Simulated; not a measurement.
All by the program, PBE, independent particles, without spin-orbit coupling, without spin polarisation; meshes and broadenings differ.

**Question.** Order these by electronic dielectric constant ε∞ (mean of the axes), highest first.
A. TiO2 (P4_2/mnm), 10.4 Å³ an atom
B. Cu2O (Pn-3m), 12.9 Å³ an atom
C. BaHfO3 (P4mm), 14.5 Å³ an atom
D. LiTaO3 (R3c), 10.6 Å³ an atom

**Answer.** B (9.57), A (7.99), D (5.22), C (4.83).

For reference: BaHfO3, least direct gap 3.77 eV, ε∞ = 4.83 along the first axis, strongest peak along the first axis at 6.68 eV; LiTaO3, least direct gap 3.93 eV, ε∞ = 5.26 along the first axis, strongest peak along the first axis at 5.69 eV; TiO2, least direct gap 1.90 eV, ε∞ = 7.53 along the first axis, strongest peak along the first axis at 2.99 eV; Cu2O, least direct gap 0.53 eV, ε∞ = 9.57 along the first axis, strongest peak along the first axis at 3.01 eV.

Wall times in the study that this comes from, which may hold more runs than are used here (PBE, cutoff 420 eV), on shared hosts:

| run | formula | atoms | k-mesh | dense mesh | hardware | wall time |
| --- | --- | --- | --- | --- | --- | --- |
| SCF and bands | BaHfO3 | 5 | 6×6×6 | – | 4 threads of Arm Neoverse V2 | 4.9 s |
| SCF and optical response | BaHfO3 | 5 | 6×6×6 | 6×6×6 | 4 threads of Arm Neoverse V2 | 50 s |
| SCF and bands | LiTaO3 | 10 | 6×6×6 | – | 4 threads of Intel Xeon at 2.70GHz | 6.9 s |
| SCF and optical response | LiTaO3 | 10 | 6×6×6 | 6×6×6 | 4 threads of Intel Xeon at 2.70GHz | 44 s |
| SCF and bands | TiO2 | 6 | 5×5×8 | – | 4 threads of Arm Neoverse V1 | 1.8 s |
| SCF and optical response | TiO2 | 6 | 5×5×8 | 6×6×8 | 4 threads of Arm Neoverse V1 | 33 s |
| SCF and bands | Cu2O | 6 | 5×5×5 | – | 4 threads of Arm Neoverse N1 | 5.1 s |
| SCF and optical response | Cu2O | 6 | 5×5×5 | 6×6×6 | 4 threads of Arm Neoverse N1 | 49 s |
